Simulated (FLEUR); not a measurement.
# Ni3Pt: energy over the lowest against total spin moment, fitted and tested on a withheld row

System: Ni3Pt, 3 Ni and 1 Pt in the cell, space group Pm-3m. Cell as run: a = 3.625, b = 3.625, c = 3.625 Å, angles 90.0, 90.0, 90.0°, 4 atoms. From the study “E(M) of Ni3Pt”.

Method: PBE; all-electron FLAPW, Dirac cores, scalar-relativistic bands (FLEUR MaX-R8.1). Settings shared by all rows: kmax 3.6 1/bohr, hist occupations, smearing width 0.05 eV, 8×8×8 k-mesh.

The table, with one value held back:

| total spin moment (μB a cell) | energy over the lowest (meV a cell) |
| --- | --- |
| 0 | 118.1 |
| 0.686 | ? |
| 1.371 | 56.6 |
| 2.057 | 7.9 |
| 2.3143 | 0.0 |
| 2.743 | 15.9 |
| 3.429 | 148.8 |
| 4.114 | 524.4 |

Q: What energy over the lowest should the row at total spin moment = 0.686 μB a cell hold? Fit a suitable law to the other rows.

**Law.** Time reversal makes the energy at fixed moment even in the moment, so it is expanded as a Landau series in M². In symbols, E = c0 + c2 M² + c4 M⁴ + c6 M⁶, with energy over the lowest in meV a cell.

**Fit.** Least squares on 7 rows gives c0 = 118.9, c2 = -40.666, c4 = 3.353 and c6 = 0.027488.

| total spin moment (μB a cell) | computed | fit | computed − fit |
| --- | --- | --- | --- |
| 0 | 118.1 | 118.90 | -0.80 |
| 1.371 | 56.6 | 54.49 | 2.11 |
| 2.057 | 7.9 | 8.94 | -1.04 |
| 2.3143 | 0.0 | 1.50 | -1.50 |
| 2.743 | 15.9 | 14.45 | 1.45 |
| 3.429 | 148.8 | 148.99 | -0.19 |
| 4.114 | 524.4 | 524.38 | 0.02 |

The fit has a minimum at M = 2.38 μB a cell. Its quadratic term is negative, which makes M = 0 a maximum of the fitted curve.

**Prediction.** At total spin moment = 0.686 μB a cell the law predicts 100.51 meV a cell. The computed value is 101.2 meV a cell, 0.69 above the prediction. The row lies between fitted rows, so this is an interpolation. The miss is smaller than the rms residual of the fit, 1.23.

Wall times in the study that this comes from, which may hold more runs than are used here (FLEUR, SCF, Ni3Pt, 4 atoms, k-mesh 8×8×8), all on 4 MPI ranks of Intel Xeon 6975P-C (Granite Rapids), shared host:

| level | runs | wall time |
| --- | --- | --- |
| PBE, LAPW, spin-polarised | 7 | 20 to 28 s each |
| PBE, LAPW | 1 | 16 s |

[Hosts, paths, dates, database ids (printed as entryN), source tags and the programs' standing remarks are cut or masked in the printed files.]

[Where a cell is said to come from a database of computed structures, the database is the Materials Project.]
